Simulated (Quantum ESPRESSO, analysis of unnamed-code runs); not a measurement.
## SiO2 (P3_221):H_i (+1), modes by finite differences (Quantum ESPRESSO)

Aim: the highest vibrational modes at H_i in SiO2 (P3_221), charge +1, from forces under small displacements. Model: a cell of 72 host atoms with 1 H put in.

Program: Quantum ESPRESSO 7.5. Level of theory: Quantum ESPRESSO plane-wave DFT, PBE, GBRV 1.5 PBE potentials; relaxation and finite-displacement force constants of a defect supercell. Results are calculated unless marked as measured.

## (1) The starting structure

The cell holds 73 atoms: 24 Si, 48 O and 1 H. Its edges and angles: a = 10.045 Å, b = 10.045 Å, c = 11.021 Å, α = 90.0°, β = 90.0°, γ = 120.0°. It derives from SiO2. Nearest the centre at fractional (0.311, 0.528, 0.404): H73 at 0.07 Å, Si21 at 1.00 Å, O5 at 1.13 Å, O25 at 1.79 Å, O27 at 2.05 Å, O4 at 2.53 Å, Si11 at 2.68 Å, Si29 at 2.82 Å. The cell carries charge +1.

The host's cell was relaxed beforehand at this level; the supercell's shortest repeat is 10.0 Å, and it is sampled at the zone centre.

## (2) Relaxation

Harmonic modes want a structure without forces; the start is slightly displaced and has no symmetry.

The input, pw.in:

```
&CONTROL
  calculation = 'relax'
  prefix = 'pwscf'
  outdir = './tmp'
  pseudo_dir = './pseudo'
  tprnfor = .true.
  disk_io = 'low'
  nstep = 90
  forc_conv_thr = 0.00047
  etot_conv_thr = 0.0001
/
&SYSTEM
  ibrav = 0
  nat = 73
  ntyp = 3
  ecutwfc = 45
  ecutrho = 360
  nbnd = 200
  occupations = 'smearing'
  smearing = 'fd'
  degauss = 0.00073499
  tot_charge = 1
  nosym = .true.
/
&ELECTRONS
  conv_thr = 7d-08
  electron_maxstep = 100
  mixing_beta = 0.5
/
&IONS
  ion_dynamics = 'bfgs'
/
ATOMIC_SPECIES
Si    28.0850 si_pbe_v1.uspp.F.UPF
O     15.9990 o_pbe_v1.2.uspp.F.UPF
H      1.0080 h_pbe_v1.4.uspp.F.UPF
CELL_PARAMETERS angstrom
  10.0453486328    0.0000000000    0.0000000000
  -5.0226743164    8.6995271960    0.0000000000
   0.0000000000    0.0000000000   11.0208862231
ATOMIC_POSITIONS angstrom
Si    -1.1966638371    2.0771957294    1.8327022843
Si     1.3012959912    2.2702289898   -0.0148746983
[... 1 atom line left out ...]
O     -1.1185881135    3.2736361826    2.9961105131
O      0.8358310531    3.5899541860    4.8039644529
O      0.2545570595    1.7827266596    1.1256653989
O      1.4107663211    1.0935225031    4.3502874507
[... 2 atom lines left out ...]
Si    -1.2047626829    2.0719870322    7.3489570985
Si     1.2917028323    2.2698827525    5.4957653254
[... 1 atom line left out ...]
O     -1.0725403216    3.2501638768    8.4710330925
[... 1 atom line left out ...]
O      0.2257516742    1.8040319812    6.6633550982
[... 1 atom line left out ...]
O      2.7458426144    2.5768799684    6.2261617792
[... 3 atom lines left out ...]
Si    -0.1027371836    4.3150155297    3.6831738902
[... 1 atom line left out ...]
O     -1.6699307157    8.0266812175    4.7863054227
O     -2.2791292821    6.1623570271    1.1026433386
O     -1.1067902359    5.4553326477    4.4721895995
O      0.2544685706    6.8917291169    0.6987561335
O      0.8091603289    5.1540526116    2.5089972534
[... 1 atom line left out ...]
Si    -1.1996415528    6.6101016424    5.5102702895
Si    -0.1246262977    4.3672555146    9.1938681985
[... 2 atom lines left out ...]
O     -2.2865730453    6.1578536765    6.6176496851
[... 1 atom line left out ...]
O      0.2465883040    6.9303086676    6.2022520358
O      0.8185658302    5.0428689658    8.0589374350
[... 2 atom lines left out ...]
Si     7.4165681980   -0.0158172693    3.6775263459
O      3.9377524732    3.2514790294    2.9722351762
O      5.8519388982    3.6508738641    4.8043791923
[... 11 atom lines left out ...]
O      7.7574603664    2.5347710313    6.2395387467
[... 1 atom line left out ...]
Si     1.3357639518    6.4006677798    1.8336865244
[... 1 atom line left out ...]
Si     4.9043500783    4.3508352257    3.6623440873
O      1.4461064246    7.5785721666    2.9672004393
O      3.3226382308    7.9912613460    4.8261913174
O      2.7478580992    6.1570286811    1.1320227788
O      3.9440046423    5.4550097526    4.3873647151
[... 2 atom lines left out ...]
Si     1.3062012979    6.4017486136    7.3615004127
Si     3.8404887340    6.6247020236    5.5185713692
[... 3 atom lines left out ...]
O      2.7836497944    6.1749201579    6.6257950933
[... 3 atom lines left out ...]
H      0.4492912700    4.5992244046    4.3845930977
K_POINTS gamma
```

Launch:

```console
> OMP_NUM_THREADS=1 mpirun -n 4 pw.x -in pw.in > pw.out
```

Output:

```text
[shortened: banners, details of potentials and solvers, and blank lines are left out]
     gamma-point specific algorithms are used
     one sub-group per band group will be used
     scalapack distributed-memory algorithm (size of sub-group:  2*  2 procs)
     bravais-lattice index     =            0
     lattice parameter (alat)  =      18.9830  a.u.
     unit-cell volume          =    6499.4078 (a.u.)^3
     number of atoms/cell      =           73
     number of atomic types    =            3
     number of electrons       =       384.00
     number of Kohn-Sham states=          200
     kinetic-energy cutoff     =      45.0000  Ry
     charge density cutoff     =     360.0000  Ry
     scf convergence threshold =      7.0E-08
     mixing beta               =       0.5000
     number of iterations used =            8  plain     mixing
     energy convergence thresh.=      1.0E-04
     force convergence thresh. =      4.7E-04
     Exchange-correlation=  SLA  PW   PBX  PBC
                           (   1   4   3   4   0   0   0)
     nstep                     =           90
     crystal axes: (cart. coord. in units of alat)
               a(1) = (   1.000000   0.000000   0.000000 )
               a(2) = (  -0.500000   0.866025   0.000000 )
               a(3) = (   0.000000   0.000000   1.097113 )
     PseudoPot. # 1 for Si read from file:
     si_pbe_v1.uspp.F.UPF
     Pseudo is Ultrasoft + core correction, Zval =  4.0
[...]
PseudoPot. # 2 for O  read from file:
     o_pbe_v1.2.uspp.F.UPF
     Pseudo is Ultrasoft + core correction, Zval =  6.0
[...]
PseudoPot. # 3 for H  read from file:
     h_pbe_v1.4.uspp.F.UPF
     Pseudo is Ultrasoft, Zval =  1.0
     atomic species   valence    mass     pseudopotential
     Si                4.00    28.08500     Si( 1.00)
     O                 6.00    15.99900     O ( 1.00)
     H                 1.00     1.00800     H ( 1.00)
     No symmetry found
     site n.     atom                  positions (alat units)
         1        Si     tau(   1) = (  -0.1191262   0.2067818   0.1824429  )
         2        Si     tau(   2) = (   0.1295421   0.2259980  -0.0014808  )
         3        Si     tau(   3) = (   0.2383458   0.0020012   0.3649695  )
         4        O      tau(   4) = (  -0.1113538   0.3258858   0.2982585  )
[...]
number of k points=     1  Fermi-Dirac smearing, width (Ry)=  0.0007
                       cart. coord. in units 2pi/alat
        k(    1) = (   0.0000000   0.0000000   0.0000000), wk =   2.0000000
     Dense  grid:   374742 G-vectors     FFT dimensions: ( 120, 120, 125)
     Smooth grid:   132564 G-vectors     FFT dimensions: (  81,  81,  90)
     Check: negative core charge=   -0.000001
     starting charge     384.9838, renormalised to     384.0000
     Self-consistent Calculation
     iteration #  1     ecut=    45.00 Ry     beta= 0.50
     total energy              =   -1782.67468818 Ry
     estimated scf accuracy    <      20.25282601 Ry
     iteration #  2     ecut=    45.00 Ry     beta= 0.50
     total energy              =   -1787.74163646 Ry
     estimated scf accuracy    <       4.21649196 Ry
     iteration #  3     ecut=    45.00 Ry     beta= 0.50
     total energy              =   -1788.79625508 Ry
     estimated scf accuracy    <       1.39981629 Ry
[...]
[... 591 further cycles ...]
[...]
estimated scf accuracy    <       0.00000019 Ry
     iteration #  4     ecut=    45.00 Ry     beta= 0.50
     total energy              =   -1789.93003982 Ry
     estimated scf accuracy    <       0.00000004 Ry
     iteration #  5     ecut=    45.00 Ry     beta= 0.50
     total energy              =   -1789.93003982 Ry
     estimated scf accuracy    <          1.7E-09 Ry
     iteration #  6     ecut=    45.00 Ry     beta= 0.50
     End of self-consistent calculation
          k = 0.0000 0.0000 0.0000 ( 16568 PWs)   bands (ev):
   -18.3790 -17.1201 -16.9278 -16.7976 -16.7442 -16.7253 -16.6565 -16.6395
   -16.6276 -16.5611 -16.4193 -16.3132 -16.2878 -16.2261 -16.1504 -16.1348
   -15.9245 -15.8401 -15.8147 -15.7808 -15.7544 -15.7267 -15.6465 -15.6352
   -15.3909 -15.3771 -15.3543 -15.3329 -15.2951 -15.1724 -15.1597 -15.1526
[...]
the Fermi energy is     3.1772 ev
!    total energy              =   -1789.93003982 Ry
     estimated scf accuracy    <          1.3E-10 Ry
     smearing contrib. (-TS)   =       0.00000000 Ry
     internal energy E=F+TS    =   -1789.93003982 Ry
     The total energy is F=E-TS. E is the sum of the following terms:
     one-electron contribution =    -904.62980766 Ry
     hartree contribution      =     651.57207604 Ry
     xc contribution           =    -463.12591267 Ry
     ewald contribution        =   -1073.74639554 Ry
     convergence has been achieved in   6 iterations
     Forces acting on atoms (cartesian axes, Ry/au):
     atom    1 type  1   force =    -0.00006605    0.00014112   -0.00014214
     atom    2 type  1   force =     0.00016140   -0.00003352    0.00002809
     atom    3 type  1   force =    -0.00001133    0.00009797   -0.00011762
     atom    4 type  2   force =     0.00026146   -0.00029783   -0.00026316
[...]
Total force =     0.002353     Total SCF correction =     0.000019
     Energy error            =      9.9E-06 Ry
     Gradient error          =      5.7E-04 Ry/Bohr
     number of scf cycles    =  85
     number of bfgs steps    =  84
     energy             old  =   -1789.9300299108 Ry
     energy             new  =   -1789.9300398225 Ry
     CASE: energy            _new < energy            _old
     new trust radius        =       0.0033755851 bohr
     new conv_thr            =       0.0000000007 Ry
ATOMIC_POSITIONS (angstrom)
Si              -1.1552395476        2.0394133086        1.8818428311
Si               1.2769536450        2.2504980360       -0.0540034059
Si               2.4076950595       -0.0236532206        3.6296687104
O               -0.8885052620        3.1148948266        3.1098985862
[...]
Check: negative core charge=   -0.000001
     Self-consistent Calculation
     iteration #  1     ecut=    45.00 Ry     beta= 0.50
     total energy              =   -1789.93004601 Ry
     estimated scf accuracy    <       0.00001609 Ry
     iteration #  2     ecut=    45.00 Ry     beta= 0.50
     total energy              =   -1789.93004711 Ry
     estimated scf accuracy    <       0.00000205 Ry
     iteration #  3     ecut=    45.00 Ry     beta= 0.50
     total energy              =   -1789.93004745 Ry
     estimated scf accuracy    <       0.00000018 Ry
     iteration #  4     ecut=    45.00 Ry     beta= 0.50
     total energy              =   -1789.93004749 Ry
     estimated scf accuracy    <       0.00000003 Ry
     iteration #  5     ecut=    45.00 Ry     beta= 0.50
     total energy              =   -1789.93004750 Ry
     estimated scf accuracy    <          1.4E-09 Ry
     iteration #  6     ecut=    45.00 Ry     beta= 0.50
     End of self-consistent calculation
          k = 0.0000 0.0000 0.0000 ( 16568 PWs)   bands (ev):
   -18.3778 -17.1202 -16.9274 -16.7990 -16.7428 -16.7257 -16.6569 -16.6393
   -16.6273 -16.5616 -16.4189 -16.3138 -16.2876 -16.2256 -16.1509 -16.1352
   -15.9241 -15.8400 -15.8150 -15.7812 -15.7544 -15.7268 -15.6471 -15.6346
   -15.3904 -15.3770 -15.3538 -15.3323 -15.2962 -15.1717 -15.1615 -15.1527
[...]
the Fermi energy is     3.1780 ev
!    total energy              =   -1789.93004750 Ry
     estimated scf accuracy    <          1.0E-10 Ry
     smearing contrib. (-TS)   =       0.00000000 Ry
     internal energy E=F+TS    =   -1789.93004750 Ry
     The total energy is F=E-TS. E is the sum of the following terms:
     one-electron contribution =    -904.68479243 Ry
     hartree contribution      =     651.59931956 Ry
     xc contribution           =    -463.12665254 Ry
     ewald contribution        =   -1073.71792209 Ry
     convergence has been achieved in   6 iterations
     Forces acting on atoms (cartesian axes, Ry/au):
     atom    1 type  1   force =     0.00004354   -0.00003405   -0.00025372
     atom    2 type  1   force =    -0.00007801   -0.00023738   -0.00012906
     atom    3 type  1   force =    -0.00001301   -0.00011187    0.00016720
     atom    4 type  2   force =     0.00024708   -0.00020526   -0.00025804
[...]
Total force =     0.002006     Total SCF correction =     0.000021
     Energy error            =      7.7E-06 Ry
     Gradient error          =      3.3E-04 Ry/Bohr
     bfgs converged in  86 scf cycles and  85 bfgs steps
     (criteria: energy <  1.0E-04 Ry, force <  4.7E-04 Ry/Bohr)
     End of BFGS Geometry Optimization
     Final energy             =   -1789.9300474976 Ry
Begin final coordinates
ATOMIC_POSITIONS (angstrom)
Si              -1.1552395476        2.0394133086        1.8818428311
Si               1.2769536450        2.2504980360       -0.0540034059
Si               2.4076950595       -0.0236532206        3.6296687104
O               -0.8885052620        3.1148948266        3.1098985862
[...]
End final coordinates
   JOB DONE.
```

The job ended after 55 min (4 MPI ranks of Arm Neoverse V2, shared host; peak memory 2.2 GiB; 3.6 h of CPU time).

Step by step (22 of 86):

```tsv
step	energy less that of the first step (eV)
0	0.0000
4	-12.8423
8	-14.1125
12	-14.3024
16	-14.3613
20	-14.4013
24	-14.4320
28	-14.4553
32	-14.4722
36	-14.4858
40	-14.5001
45	-14.5188
49	-14.5347
53	-14.5504
57	-14.5626
61	-14.5738
65	-14.5834
69	-14.5891
73	-14.5928
77	-14.5953
81	-14.5966
85	-14.5973
```

The atoms that moved most (Å):

```tsv
atom	dx	dy	dz	length
H73	1.638	-0.286	0.206	1.675
O5	0.374	0.195	-0.144	0.446
O61	-0.327	-0.230	0.087	0.410
O15	-0.088	0.220	-0.217	0.321
O4	0.230	-0.159	0.114	0.302
O32	-0.262	-0.072	0.004	0.271
O71	-0.030	-0.222	-0.108	0.248
O63	-0.202	0.089	0.112	0.248
```

First to last step the energy falls by 14.597 eV; the largest move, 1.68 Å, is that of H73.

## (3) Displaced atoms

Forces at +u and −u give one row of force constants by a central difference; the threshold is tighter, since small differences of forces are read.

5 atoms, the light atom and those nearest to it (O5, Si11, Si21, O61 and H73) are moved by ±0.015 Å along x, y and z, one at a time: 30 runs. The first:

The input, pw.in:

```
&CONTROL
  calculation = 'scf'
  prefix = 'pwscf'
  outdir = './tmp'
  pseudo_dir = './pseudo'
  tprnfor = .true.
  disk_io = 'low'
/
&SYSTEM
  ibrav = 0
  nat = 73
  ntyp = 3
  ecutwfc = 45
  ecutrho = 360
  nbnd = 200
  occupations = 'smearing'
  smearing = 'fd'
  degauss = 0.00073499
  tot_charge = 1
  nosym = .true.
/
&ELECTRONS
  conv_thr = 1d-09
  electron_maxstep = 100
  mixing_beta = 0.5
  startingpot = 'file'
  startingwfc = 'file'
/
ATOMIC_SPECIES
Si    28.0850 si_pbe_v1.uspp.F.UPF
O     15.9990 o_pbe_v1.2.uspp.F.UPF
H      1.0080 h_pbe_v1.4.uspp.F.UPF
CELL_PARAMETERS angstrom
  10.0453486328    0.0000000000    0.0000000000
  -5.0226743164    8.6995271960    0.0000000000
   0.0000000000    0.0000000000   11.0208862231
ATOMIC_POSITIONS angstrom
Si    -1.1552395476    2.0394133086    1.8818428311
Si     1.2769536450    2.2504980360   -0.0540034059
[... 1 atom line left out ...]
O     -0.8885052620    3.1148948266    3.1098985862
O      1.2249613092    3.7853769884    4.6599579384
[... 15 atom lines left out ...]
Si    -0.0679423658    4.4010678972    3.5964286938
[... 3 atom lines left out ...]
O     -0.9748141938    5.3723047778    4.4856795628
[... 1 atom line left out ...]
O      0.7933907936    5.1069879483    2.4446387598
[... 45 atom lines left out ...]
H      2.0871210298    4.3128463368    4.5910542718
K_POINTS gamma
```

Output:

```text
[shortened: banners, details of potentials and solvers, and blank lines are left out]
[banner, memory and clock lines left out]
     gamma-point specific algorithms are used
     one sub-group per band group will be used
     bravais-lattice index     =            0
     lattice parameter (alat)  =      18.9830  a.u.
     unit-cell volume          =    6499.4078 (a.u.)^3
     number of atoms/cell      =           73
     number of atomic types    =            3
     number of electrons       =       384.00
     number of Kohn-Sham states=          200
     kinetic-energy cutoff     =      45.0000  Ry
     charge density cutoff     =     360.0000  Ry
     scf convergence threshold =      1.0E-09
     mixing beta               =       0.5000
     number of iterations used =            8  plain     mixing
     Exchange-correlation=  SLA  PW   PBX  PBC
                           (   1   4   3   4   0   0   0)
     crystal axes: (cart. coord. in units of alat)
[...]
Check: negative core charge=   -0.000001
     The initial density is read from file :
     ./tmp/pwscf.save/charge-density
     Self-consistent Calculation
     iteration #  1     ecut=    45.00 Ry     beta= 0.50
     total energy              =   -1789.92625966 Ry
     estimated scf accuracy    <       0.02500315 Ry
     iteration #  2     ecut=    45.00 Ry     beta= 0.50
[...]
total energy              =   -1789.92971501 Ry
     estimated scf accuracy    <          1.0E-09 Ry
     iteration #  9     ecut=    45.00 Ry     beta= 0.50
[...]
k = 0.0000 0.0000 0.0000 ( 16568 PWs)   bands (ev):
   -18.3961 -17.1207 -16.9307 -16.7953 -16.7453 -16.7252 -16.6604 -16.6389
[...]
the Fermi energy is     3.1652 ev
!    total energy              =   -1789.92971501 Ry
     estimated scf accuracy    <          7.2E-11 Ry
[...]
convergence has been achieved in   9 iterations
     Forces acting on atoms (cartesian axes, Ry/au):
     atom    1 type  1   force =    -0.00001522   -0.00065324   -0.00081690
[...]
Total force =     0.030353     Total SCF correction =     0.000014
```

Wall time 44 s (4 MPI ranks); peak memory 1.9 GiB.

Force on H73 when it is itself moved (eV/Å):

```tsv
move	Fx	Fy	Fz
−x	0.3715	0.1865	-0.0123
+x	-0.3325	-0.1515	0.0086
−y	0.1765	0.1769	-0.0364
+y	-0.1606	-0.1687	0.0333
−z	-0.0120	-0.0332	0.0496
+z	0.0087	0.0365	-0.0493
```

The 30 runs took 20 min together.

## (4) The modes

The force constants among the moved atoms are symmetrised, corrected on the diagonal by the sum over all atoms, weighted by the masses and diagonalised.

Frequencies (cm⁻¹): 284, 318, 358, 361, 455, 635, 692, 705, 717, 722, 749, 769, 887, 1297, 2957.

The highest, neighbours within 1.3 cm⁻¹ together:

```tsv
mode (cm⁻¹)	modes	mostly on	share
2957	1	H73	0.93
1297	1	H73	0.90
887	1	O61	0.82
769	1	H73	0.41
749	1	2 Si atoms	0.73
722	1	2 Si atoms	0.84
717	1	2 Si atoms	0.96
705	1	2 Si atoms	0.73
```

With one mass changed (modes that lie mostly on that atom and can be followed):

```tsv
atom	new mass (u)	mode (cm⁻¹)	with the new mass (cm⁻¹)	old over new
H73	2.014	2957	2161	1.369
H73	2.014	1296	978	1.326
```

## (5) Summary of results

| Property | Result |
| --- | --- |
| atoms displaced | 5 |
| highest modes | 2957, 1297, 887, 769 cm⁻¹ |
| highest mode lies on | H73, share 0.93 |

**Reading.** The highest mode lies at 2957 cm⁻¹, with a share of 0.93 on H73. In the relaxed cell the nearest neighbours of H73 are O5 at 1.03 Å, O61 at 1.78 Å and Si11 at 2.35 Å. A mass of 2.01 u on H73 moves the 2957 cm⁻¹ mode to 2161 cm⁻¹, a ratio of 1.369 against 1.414 for the atom alone on a fixed wall. The host's spectrum isn't part of this session; modes inside it are discrete here only because the other atoms are held. The runs told in this session's steps took 75 min of wall time together, on 4 MPI ranks. Limits: harmonic modes at zero temperature, one cell at the zone centre, and PBE's own bond lengths, which move frequencies by a few per cent; hydrogen in a bridge or a short hydrogen bond is strongly anharmonic, and modes on the outer displaced atoms depend on the cut.

[Logs are printed without paths, hosts, clocks, repeated set-up lines and the standing remarks that a program may print on its own settings, such as how far it seeks lower states.]

[Hosts, paths, dates, database ids (printed as entryN), source tags and the programs' standing remarks are cut or masked in the printed files.]
